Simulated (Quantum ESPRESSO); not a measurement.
Entries from a set of simulations; values are calculated unless marked as measured. Some values are withheld and marked by numbers in brackets.

### KTaO3 (Pm-3m): zone-centre phonons

The structure is cubic, space group Pm-3m (No. 221). Conventional cell: a = 3.939 Å, b = 3.939 Å, c = 3.939 Å, α = 90.00°, β = 90.00°, γ = 90.00°. Nearest to K lie 12 O at 2.79 Å. Ta has 6 O at 1.97 Å nearest. Nearest to O lie 2 Ta at 1.97 Å and 4 K at 2.79 Å. Farther neighbours and most contacts between anions are not listed.

```
CELL_PARAMETERS angstrom
3.93859 0.00000 0.00000
0.00000 3.93859 0.00000
0.00000 0.00000 3.93859
ATOMIC_POSITIONS crystal
K 0.50000 0.50000 0.50000
Ta 0.00000 0.00000 0.00000
O 0.50000 0.00000 0.00000
O 0.00000 0.50000 0.00000
O 0.00000 0.00000 0.50000
```

```yaml
method: DFT LDA, scalar-relativistic, plane waves, PseudoDojo norm-conserving pseudopotentials
program: Quantum ESPRESSO 7.5
settings_of_one_run: cutoff 92 Ry, 8×8×8 k-mesh, fixed occupations, response threshold 1.00e-18, field response on, q point (0, 0, 0)
notes: These are harmonic frequencies at zero temperature: anharmonic shifts and linewidths and thermal expansion are left out. Spin-orbit coupling is left out, which can matter for the heavy elements here.
space_group_after_relaxation: Pm-3m
volume_per_atom: 12.2 Å³
gap_on_the_k_mesh: 2.17 eV
highest_optical_zone_centre_mode_no_lo_to_term: 555.6 cm⁻¹
lowest_optical_zone_centre_mode: 99.3 cm⁻¹
highest_mode_moved_by_the_lo_to_term: [1]
mean_high_frequency_dielectric_constant: 5.38
largest_born_charge_in_size_third_of_the_trace: 8.67 e
mean_static_dielectric_constant: 173.0
imaginary_optical_modes_at_the_zone_centre_no_q_mesh_in_this_session: none
```

Q: Give the missing entries.

[1] highest mode moved by the LO-TO term (KTaO3): 819.0 cm⁻¹. Along the directions run, the highest mode that the macroscopic field moves lies at 819 cm⁻¹.

Wall times in the study that this comes from, which may hold more runs than are used here (LDA, KTaO3, 5 atoms), on shared hosts:

| program | run | k-mesh | cutoff | hardware | runs | wall time |
| --- | --- | --- | --- | --- | --- | --- |
| Quantum ESPRESSO's pw.x | SCF | 4×4×4 | 92 Ry | 4 MPI ranks of Arm Neoverse V1 | 1 | 9.6 s |
| Quantum ESPRESSO's pw.x | cell relaxation | 6×6×6 | 110 Ry | 4 MPI ranks of Arm Neoverse V1 | 1 | 2 min |
| Quantum ESPRESSO's pw.x | SCF | 8×8×8 | 92 Ry | 4 MPI ranks of Arm Neoverse V1 | 1 | 37 s |
| Quantum ESPRESSO's ph.x | phonons by linear response | 8×8×8 | 92 Ry | 4 MPI ranks of Arm Neoverse V1 | 1 | 21 min |
| Quantum ESPRESSO's dynmat.x | zone-centre modes, IR and Raman | 8×8×8 | 92 Ry | 1 thread of Arm Neoverse V1 | 3 | 0.46 s each |
| Quantum ESPRESSO's dynmat.x | zone-centre modes, IR and Raman (altered settings) | 8×8×8 | 92 Ry | 1 thread of Arm Neoverse V1 | 1 | 0.46 s |

Each time is that of one step. Some steps read the files of earlier runs, which need not all be listed here.

[Host names and launcher messages were left out of these logs when they were recorded.]

[Logs are printed without paths, hosts, clocks, repeated set-up lines and the standing remarks that a program may print on its own settings, such as how far it seeks lower states.]

[Hosts, paths, dates, database ids (printed as entryN), source tags and the programs' standing remarks are cut or masked in the printed files.]
